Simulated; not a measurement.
# One crystal, many levels of theory: GaS (layers cut from the bulk crystal)

What gap does each level of theory give for GaS (layers cut from the bulk crystal), and in what time?

Method: density functionals, hybrids and G0W0, plane waves, PAW.

This is a report of a sequence of runs, with most program output left out.

## Step 1: The starting structure

The cell holds 8 atoms: 4 S and 4 Ga. Its edges and angles: a = 3.546 Å, b = 3.546 Å, c = 47.400 Å, α = 90.0°, β = 90.0°, γ = 120.0°. It derives from GaS. Regions: layer 1, 4 atoms (2 S and 2 Ga); layer 2, 4 atoms (2 S and 2 Ga). Vacuum lies along c.

Coordinates:

```cif
data_structure
_symmetry_space_group_name_H-M 'P 1'
_symmetry_Int_Tables_number 1
_cell_length_a 3.5464
_cell_length_b 3.5464
_cell_length_c 47.4000
_cell_angle_alpha 90.000
_cell_angle_beta 90.000
_cell_angle_gamma 120.000
_cell_volume 516.28
loop_
_atom_site_label
_atom_site_type_symbol
_atom_site_fract_x
_atom_site_fract_y
_atom_site_fract_z
_atom_site_occupancy
S1 S 0.76195 0.23805 0.37226 1
Ga2 Ga 0.09528 0.90472 0.39530 1
Ga3 Ga 0.09528 0.90472 0.44632 1
S4 S 0.42862 0.57138 0.46928 1
S5 S 0.09528 0.90472 0.53072 1
Ga6 Ga 0.42862 0.57138 0.55368 1
Ga7 Ga 0.42862 0.57138 0.60470 1
S8 S 0.76195 0.23805 0.62774 1
```

The structure was relaxed with PBEsol-D3(BJ). At the settings of the band run the largest force is still 0.06 eV/Å. The runs that relaxed it are not among those shown. The Coulomb interaction is cut off across the vacuum.

The logs state that the PAW files were generated under PBE.

## Step 2: PBEsol on the 6×6×1 mesh

Levels along a band path and on the mesh show where this functional puts the band edges.

This step: DFT, PBEsol, plane waves, PAW; PAW set soft_1.

input.yaml

```yaml
crystal:
  lattice:
    - [3.5464086612, 0.0, 0.0]
    - [-1.7732043306, 3.0712799928, 0.0]
    - [0.0, 0.0, 47.4]
  atoms:
    - { symbol: S, position: [0.7619484638, 0.2380515363, 0.3722619839] }
    - { symbol: Ga, position: [0.0952817971, 0.9047182029, 0.3952999891] }
    - { symbol: Ga, position: [0.0952817971, 0.9047182029, 0.4463243284] }
    - { symbol: S, position: [0.4286151304, 0.5713848696, 0.4692752707] }
    - { symbol: S, position: [0.0952817971, 0.9047182029, 0.5307247293] }
    - { symbol: Ga, position: [0.4286151304, 0.5713848696, 0.5536756716] }
    - { symbol: Ga, position: [0.4286151304, 0.5713848696, 0.6047000109] }
    - { symbol: S, position: [0.7619484638, 0.2380515363, 0.6277380161] }
  periodic: [true, true, false]
kpoints:
  mp_grid: { grid: [6, 6, 1] }
  band_path:
    path:
      - [0, 0, 0]
      - [0.5, 0, 0]
      - [0.3333333333333, 0.3333333333333, 0]
      - [0, 0, 0]
    npoints: 10
hamiltonian:
  xc: pbesol
  pseudopotentials: { kind: paw, paw: { folder: soft_1 }, xc_functional: pbe }
scf:
  occupations: { method: fermi_dirac, width: 0.02 }
  n_extra_bands: 6
output:
  eigenvalues: true
  forces: true
  stress: true
  write_density: true
  write_potential: true
  elf: true
  volumetric_format: npy
```

Run with:

```console
$ dft run input.yaml --threads 4 --pin off --max-ram 17510MiB --backend cpu --events-out ev --progress --plain --runs-dir out
```

The job ended after 9.7 s (4 threads of Arm Neoverse V2, shared host; peak memory 0.99 GiB; 37 s of CPU time).

This step gave:

```yaml
filled_bands: 38
gap: 2.030 eV
valence_top_at: k = (0.100, 0.000, 0.000)
conduction_bottom_at: M
least_direct_gap: 2.222 eV
cell_height: 47.40 Å
thickness_between_outer_atoms: 12.11 Å
ionisation_potential_top_face: 5.859 eV
electron_affinity_top_face: 3.829 eV
```

Over mesh and path the gap is 2.030 eV, from k = (0.100, 0.000, 0.000) to k = (0.500, 0.000, 0.000). The least direct gap found is 2.222 eV, at k = Γ. On the 6×6×1 mesh alone the same run gives 2.057 eV, so that mesh misses an edge of PBEsol: 2.057 − 2.030 = +0.027 eV.

## Step 3: PBEsol+SOC on the 6×6×1 mesh

This run has two-component orbitals with spin-orbit coupling.

This step: DFT, PBEsol with spin-orbit coupling, plane waves, PAW; PAW set soft_1.

input.yaml, the sections that differ from step 2:

```yaml
kpoints:
  mp_grid: { grid: [6, 6, 1] }
  band_path:
    path:
      - [0.0, 0.0, 0.0]
      - [0.5, 0.0, 0.0]
      - [0.3333333333, 0.3333333333, 0.0]
      - [0.1, 0.0, 0.0]
    npoints: 1
hamiltonian:
  xc: pbesol
  pseudopotentials: { kind: paw_fr, paw: { folder: soft_1 }, xc_functional: pbe }
scf:
  occupations: { method: fixed }
  n_extra_bands: 12
magnetization:
  noncollinear: true
  spin_orbit: true
# crystal, output: as in step 2
```

Run time: 48 s. Hardware: 4 threads; peak memory 2.8 GiB.

This step gave:

```yaml
gap: 2.029 eV
valence_top_at: k = (0.100, 0.000, 0.000)
conduction_bottom_at: M
least_direct_gap: 2.221 eV
cell_height: 47.40 Å
thickness_between_outer_atoms: 12.11 Å
ionisation_potential_top_face: 5.858 eV
electron_affinity_top_face: 3.828 eV
```

Over mesh and listed points the gap is 2.029 eV, from k = (0.100, 0.000, 0.000) to k = (0.500, 0.000, 0.000). The least direct gap found is 2.221 eV, at k = Γ. On the 6×6×1 mesh alone the same run gives 2.055 eV, so that mesh misses an edge of PBEsol+SOC: 2.055 − 2.029 = +0.026 eV. PBEsol+SOC against PBEsol: 2.029 − 2.030 = −0.001 eV, with the same mesh, set of files (read in its fully relativistic form for the spin-orbit run) and cutoff, and both edges at the same k points. The spin-orbit run sees mesh and listed points alone, so its gap is an upper bound: the coupling can move an edge off these points, and the change over the zone, its sign included where it is small, is not known.

## Step 4: HSE06 on the 6×6×1 mesh

HSE06 mixes in a quarter of exact exchange at short range.

This step: DFT, HSE06, plane waves, PAW; PAW set soft_1.

Changes to input.yaml since step 3:

```diff
@@ -25,17 +25,8 @@
 hamiltonian:
-  xc: pbesol
-  pseudopotentials: { kind: paw_fr, paw: { folder: soft_1 }, xc_functional: pbe }
+  xc: hse06
+  pseudopotentials: { kind: paw, paw: { folder: soft_1 } }
 scf:
   occupations: { method: fixed }
-  n_extra_bands: 12
-magnetization:
-  noncollinear: true
-  spin_orbit: true
+  n_extra_bands: 6
 output:
   eigenvalues: true
-  forces: true
-  stress: true
-  write_density: true
-  write_potential: true
-  elf: true
-  volumetric_format: npy
```

Wall time 3.6 min (4 threads); peak memory 9 GiB.

Numbers from this step:

* gap: 2.849 eV
* valence top at: k = (0.100, 0.000, 0.000)
* conduction bottom at: M
* least direct gap: 3.319 eV
* ionisation potential (top face): 6.434 eV
* electron affinity (top face): 3.585 eV
* exact-exchange fraction: 0.25

Over mesh and listed points the gap is 2.849 eV, from k = (0.100, 0.000, 0.000) to k = (0.500, 0.000, 0.000). The least direct gap found is 3.319 eV, at k = Γ. On the 6×6×1 mesh alone the same run gives 2.859 eV, so that mesh misses an edge of HSE06: 2.859 − 2.849 = +0.010 eV. HSE06 against PBEsol: 2.849 − 2.030 = +0.819 eV, with the same mesh, files and cutoff, and both edges at the same k points.

## Step 5: G0W0@PBEsol, 6×6×1 mesh, 414 empty bands, screening to 50 eV, PAW set soft_1 files

G0W0 replaces the xc potential by a self-energy built once from the orbitals of the start. Levels are corrected in the window of bands that the input names, at points of the mesh.

This step: G0W0 on PBEsol, plane waves, PAW; PAW set soft_1.

Changes to input.yaml since step 4:

```diff
@@ -17,16 +17,13 @@
   mp_grid: { grid: [6, 6, 1] }
-  band_path:
-    path:
-      - [0.0, 0.0, 0.0]
-      - [0.5, 0.0, 0.0]
-      - [0.3333333333, 0.3333333333, 0.0]
-      - [0.1, 0.0, 0.0]
-    npoints: 1
 hamiltonian:
-  xc: hse06
-  pseudopotentials: { kind: paw, paw: { folder: soft_1 } }
+  xc: pbesol
+  pseudopotentials: { kind: paw, paw: { folder: soft_1 }, xc_functional: pbe }
 scf:
   occupations: { method: fixed }
-  n_extra_bands: 6
-output:
-  eigenvalues: true
+  convergence: { dr2_threshold: 1.0e-10 }
+gw:
+  n_empty_bands: 414
+  ecut_chi: 50.0
+  qp_bands: [v2, c2]
+  qp_kpoints: band_edges
+  screening: { model: contour_deformation }
```

It took 4.2 min on 4 threads; peak memory 3.5 GiB.

Numbers from this step:

- bands summed: 452
- plane waves in the screening matrix: 391
- G0W0 gap over the corrected points: 3.030 eV
- k of the valence top: 0, 0, 0
- k of the conduction bottom: 0, -0.5, 0
- starting gap on the mesh: 2.057 eV
- Z at the valence top: 0.7701
- Z at the conduction bottom: 0.7922
- least direct G0W0 gap over the corrected points: 3.601 eV

Over 5 of 7 irreducible mesh points the G0W0 gap is 3.030 eV, from k = Γ to k = (0.000, -0.500, 0.000). The PBEsol gap of this run on the mesh is 2.057 eV. The two states that bound the G0W0 gap lie that far apart at the start, so the correction of the gap is 3.030 − 2.057 = +0.973 eV.

## Step 6: Gap and time by level

Each gap is the least one over the points named; times are wall times on shared hosts, not benchmarks. A G0W0 time includes the run's own self-consistent start. Runs with listed points see these and the mesh alone, so an edge that moves elsewhere is missed. Rows marked * are further runs, not shown as steps, whose inputs differ from the G0W0 step on the same start in the columns given; solver thresholds can differ too. Symmetry makes (0.500, 0.000, 0.000) and (0.000, -0.500, 0.000) one point.

```csv
level,mesh,"files, cutoff","bands summed, screening",points,gap (eV),valence top,conduction bottom,least direct gap (eV),time
PBEsol,6×6×1,"soft_1 PAW, 420 eV",-,mesh and path,2.030,"(0.100, 0.000, 0.000)","(0.500, 0.000, 0.000)",2.222,9.7 s
PBEsol+SOC,6×6×1,"soft_1 PAW, 420 eV",-,mesh and listed points,2.029,"(0.100, 0.000, 0.000)","(0.500, 0.000, 0.000)",2.221,48 s
HSE06,6×6×1,"soft_1 PAW, 420 eV",-,mesh and listed points,2.849,"(0.100, 0.000, 0.000)","(0.500, 0.000, 0.000)",3.319,3.6 min
G0W0@PBEsol*,6×6×1,"soft_1 PAW, 420 eV","211, 28 eV",5 of 7 irreducible mesh points,2.946,Γ,"(0.000, -0.500, 0.000)",3.578,88 s
G0W0@PBEsol,6×6×1,"soft_1 PAW, 420 eV","452, 50 eV",5 of 7 irreducible mesh points,3.030,Γ,"(0.000, -0.500, 0.000)",3.601,4.2 min
```

## Step 7: What came out

* PBEsol, over mesh and path: 2.030 eV
* PBEsol+SOC, over mesh and listed points: 2.029 eV
* HSE06, over mesh and listed points: 2.849 eV
* G0W0@PBEsol (452 bands, 6×6×1), over 5 of 7 irreducible mesh points: 3.030 eV
* known limits: finite bands, screening cutoff and k mesh; no spin-orbit coupling in G0W0; d shells not analysed; screening cutoff under 40 eV in some runs

The rows run from 2.029 eV (PBEsol+SOC) to 3.030 eV (G0W0@PBEsol (452 bands, 6×6×1)). They differ in bands and screening cutoff of G0W0 and the points over which the gap was sought as well as in level, so only pairs that share these are like for like. PBEsol+SOC against PBEsol: 2.029 − 2.030 = −0.001 eV, with the same mesh, set of files (read in its fully relativistic form for the spin-orbit run) and cutoff, and both edges at the same k points. The spin-orbit run sees mesh and listed points alone, so its gap is an upper bound: the coupling can move an edge off these points, and the change over the zone, its sign included where it is small, is not known. HSE06 against PBEsol: 2.849 − 2.030 = +0.819 eV, with the same mesh, files and cutoff, and both edges at the same k points. G0W0@PBEsol (452 bands, 6×6×1) moves the gap of its own start on the mesh by 3.030 − 2.057 = +0.973 eV, between the same two levels. Over mesh and path, PBEsol puts the valence top at k = (0.100, 0.000, 0.000), where no G0W0 correction was computed. The G0W0 gap over the whole zone is therefore not known from this run; at its settings it can only be equal to or under the 3.030 eV found, and no correction is carried over from another point. For the start itself the gap is 2.030 eV over mesh and path and 2.057 eV on the mesh of the G0W0 run. What spin-orbit coupling does to the G0W0 levels was not computed, so no sum with the G0W0 gap is formed. For G0W0@PBEsol: from 211 bands and 28 eV to 452 bands and 50 eV the gap moves by 3.030 − 2.946 = +0.084 eV; bands and screening cutoff rise together, so their parts are not told apart. Two runs can't test a law of convergence, so the limit is not known. The G0W0 runs are scalar-relativistic. One-shot GW is known to converge slowly in bands for compounds with shallow d shells. The cell holds Ga; the filling of the d shell and its place against the gap were not analysed here. No pair of G0W0 runs that differ in the mesh alone is shown (6×6×1 is a supercell whose nearest images lie 21 Å apart), so the error from the mesh is not known here. G0W0 is shown with one set of atomic data (soft_1 PAW), so the error from the files is not known here. A screening cutoff under 40 eV is crude: G0W0@PBEsol with 211 bands at 28 eV.

[Paths, hosts, dates, memory and timing lines, banners, echoed tables and standing remarks are left out of the program output.]

[Logs are printed without paths, hosts, clocks, repeated set-up lines and the standing remarks that a program may print on its own settings, such as how far it seeks lower states.]

[Runs of the session that timed out or met a known fault of the program may be left out.]

[Cells called generated may have been cut or substituted from an entry of the Crystallography Open Database or the Materials Project.]

[Hosts, paths, dates, database ids (printed as entryN), source tags and the programs' standing remarks are cut or masked in the printed files.]
